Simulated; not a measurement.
**Moving the knobs of a GW run on In2O3 (R-3c)**

A base run on In2O3 (R-3c), then changed inputs.

Main program and level: unnamed code; G0W0 on LDA, plane waves, PAW.

Report form: the programs' logs are mostly left out.

**1. The starting structure**

Symmetry: R-3c, No. 167, trigonal system. Conventional cell: a = 5.487 Å, b = 5.487 Å, c = 14.510 Å, α = 90.00°, β = 90.00°, γ = 120.00°. In has 6 O at 2.12 to 2.26 Å nearest. Nearest to O lie 4 In at 2.12 to 2.26 Å. Farther neighbours and most contacts between anions are not listed.

As a file:

```cif
data_structure
_symmetry_space_group_name_H-M 'P 1'
_symmetry_Int_Tables_number 1
_cell_length_a 5.7818
_cell_length_b 5.7818
_cell_length_c 5.7818
_cell_angle_alpha 56.655
_cell_angle_beta 56.655
_cell_angle_gamma 56.655
_cell_volume 126.11
loop_
_atom_site_label
_atom_site_type_symbol
_atom_site_fract_x
_atom_site_fract_y
_atom_site_fract_z
_atom_site_occupancy
In1 In 0.35731 0.35731 0.35731 1
In2 In 0.14269 0.14269 0.14269 1
In3 In 0.64269 0.64269 0.64269 1
In4 In 0.85731 0.85731 0.85731 1
O5 O 0.54800 0.95200 0.25000 1
O6 O 0.25000 0.54800 0.95200 1
O7 O 0.95200 0.25000 0.54800 1
O8 O 0.45200 0.04800 0.75000 1
O9 O 0.75000 0.45200 0.04800 1
O10 O 0.04800 0.75000 0.45200 1
```

The cell and positions come from the Crystallography Open Database and are kept as given unless a step says otherwise. This is not the form that In2O3 usually takes at ambient conditions. The default PAW set here is soft_2. Its files were made with PBE.

**2. The base run: 2×2×2 mesh, 321 empty bands, screening to 108 eV**

G0W0 replaces the xc potential by the self-energy, built once from these orbitals. Only a window of levels is corrected, while the sums run over the empty bands that the input names.

The input, input.yaml:

```yaml
crystal:
  lattice:
    - [2.7435, 1.5839604635, 4.8366666667]
    - [-2.7435, 1.5839604635, 4.8366666667]
    - [0.0, -3.167920927, 4.8366666667]
  atoms:
    - { symbol: In, position: [0.35731, 0.35731, 0.35731] }
    - { symbol: In, position: [0.14269, 0.14269, 0.14269] }
    - { symbol: In, position: [0.64269, 0.64269, 0.64269] }
    - { symbol: In, position: [0.85731, 0.85731, 0.85731] }
    - { symbol: O, position: [0.548, 0.952, 0.25] }
    - { symbol: O, position: [0.25, 0.548, 0.952] }
    - { symbol: O, position: [0.952, 0.25, 0.548] }
    - { symbol: O, position: [0.452, 0.048, 0.75] }
    - { symbol: O, position: [0.75, 0.452, 0.048] }
    - { symbol: O, position: [0.048, 0.75, 0.452] }
kpoints:
  mp_grid: { grid: [2, 2, 2] }
hamiltonian:
  xc: lda
scf:
  occupations: { method: fixed }
gw:
  n_empty_bands: 321
  ecut_chi: 108
  qp_bands: [v3, c3]
  qp_kpoints: band_edges
  screening: { model: contour_deformation }
```

Run with:

```sh
$ dft run input.yaml --threads 3 --pin off --max-ram 64512MiB --backend cuda --events-out ev --progress --plain --runs-dir out --devices 1 --max-vram 24GiB  # rebuilt from the run's record
```

Run time: 5.6 s. Hardware: 1 × NVIDIA H100 80GB HBM3 (shared by 3 runs) with 3 threads of AMD EPYC 7R13 (Zen 3), shared host; peak memory 1.2 GiB; 6.1 s of CPU time.

This step gave:

| Item | Value |
| --- | --- |
| bands summed | 365 |
| RPA ε∞ on this mesh (eigenvalues) | 9.040, 9.040, 9.707 |
| plane waves in the screening matrix | 327 |
| q-points in the mesh | 8 |
| G0W0 gap on the mesh | 2.129 eV |
| k of the valence top | 0, 0, 0 |
| k of the conduction bottom | 0, 0, 0 |
| starting gap on the mesh | 1.203 eV |
| Z at the valence top | 0.7101 |
| Z at the conduction bottom | 0.7663 |
| least direct G0W0 gap on the computed points | 2.129 eV |

The gap on the mesh goes from 1.20 eV to 2.13 eV, a correction of +0.93 eV. Between the two edge states, bare exchange in place of the xc potential would open the gap by 9.58 eV, and correlation takes back 8.66 eV.

**3. Variant: wider window of levels**

input.yaml, as its differences from that of step 2:

```diff
@@ -23,6 +23,6 @@
 gw:
-  n_empty_bands: 321
-  ecut_chi: 108
-  qp_bands: [v3, c3]
-  qp_kpoints: band_edges
+  n_empty_bands: 286
+  ecut_chi: 100
+  qp_bands: [v8, c4]
+  qp_kpoints: [[0, 0, 0]]
   screening: { model: contour_deformation }
```

Elapsed: 4.1 s, on 1 × NVIDIA H100 80GB HBM3 (shared by 3 runs) with 3 threads; peak memory 1.2 GiB.

Absolute levels on the run's own zero. QP, by row:

```csv
k index,band,KS (eV),Sigma_x (eV),Sigma_c (eV),Vxc (eV),Z,QP linearised (eV),QP (eV),source,doubts
0,37,7.804,-26.22,4.751,-21.31,0.7051,7.642,7.643,root,
0,38,8.114,-25.97,4.914,-20.91,0.7017,7.964,7.964,root,
0,39,8.234,-26.45,5.222,-20.96,0.6997,7.961,7.964,root,
0,40,8.234,-26.45,5.222,-20.96,0.6997,7.961,7.964,root,
0,41,8.331,-26.61,4.929,-21.48,0.705,8.13,8.132,root,
0,42,8.331,-26.61,4.929,-21.48,0.705,8.13,8.132,root,
0,43,8.562,-27.65,4.745,-22.73,0.7108,8.382,8.383,root,
0,44,8.562,-27.65,4.745,-22.73,0.7108,8.382,8.383,root,
0,45,9.772,-12.11,-3.942,-16.77,0.767,10.51,10.48,root,
0,46,14,-9.233,-4.742,-14.88,0.7629,14.96,14.91,root,
0,47,14.67,-13.1,-4.83,-19.19,0.7473,16.02,15.93,root,
0,48,15.76,-12.14,-5.03,-18.36,0.7339,17.05,16.94,root,energies_apart
```

Against the base:

```csv
setting,base,variant
empty bands,321,286
screening cutoff (eV),108,100
levels asked,v3 to c3,v8 to c4
points asked,band edges,"[[0, 0, 0]]"
```

**4. Variant: accuracy level**

input.yaml, as its differences from that of step 3:

```diff
@@ -25,4 +25,5 @@
   ecut_chi: 100
-  qp_bands: [v8, c4]
-  qp_kpoints: [[0, 0, 0]]
+  qp_bands: [v3, c3]
+  qp_kpoints: band_edges
   screening: { model: contour_deformation }
+accuracy: low
```

The job ended after 3.1 s (1 × NVIDIA H100 80GB HBM3 (shared by 3 runs) with 3 threads; peak memory 1.2 GiB; 4.3 s of CPU time).

The G0W0 gap on the mesh is 2.100 eV.

Against the base:

```csv
setting,base,variant
empty bands,321,286
screening cutoff (eV),108,100
accuracy,-,low
```

```csv
quantity,variant,base
starting gap on the mesh,1.203,1.203
G0W0 gap on the mesh,2.100,2.129
least direct G0W0 gap on the computed points,2.100,2.129
Z at the valence top,0.711,0.710
Z at the conduction bottom,0.767,0.766
```

**5. Results**

```
base                   : 2.13 eV, 5.6 s
wider window of levels : direct gap at the listed points 2.10 eV, 4.1 s
accuracy level         : 2.10 eV, 3.1 s
```

What this shows: Wider window of levels: only the listed points were computed; the least direct gap there is 2.10 eV, with empty bands, screening cutoff, levels asked and points asked changed against the base. Accuracy level: the gap moves by −0.03 eV. The variant differs from the base in empty bands, screening cutoff and accuracy together, so the change can't be laid to one of them. All runs here use a coarse mesh and modest cutoffs; they test settings and are not final values. The 2×2×2 mesh is coarse for this cell (its supercell is 12 Å along the shortest edge). The RPA ε∞ on it, from the LDA start, is 9.04 and 9.71; such meshes misread the long-range screening, most where the gap is narrow. The many-body steps are scalar-relativistic: spin-orbit coupling is not in them.

[Paths, hosts, dates, memory and timing lines, banners, echoed tables and standing remarks are left out of the program output.]

[Logs are printed without paths, hosts, clocks, repeated set-up lines and the standing remarks that a program may print on its own settings, such as how far it seeks lower states.]

[Runs of the session that timed out or met a known fault of the program may be left out.]

[Cells called generated may have been cut or substituted from an entry of the Crystallography Open Database or the Materials Project.]

[Hosts, paths, dates, database ids (printed as entryN), source tags and the programs' standing remarks are cut or masked in the printed files.]
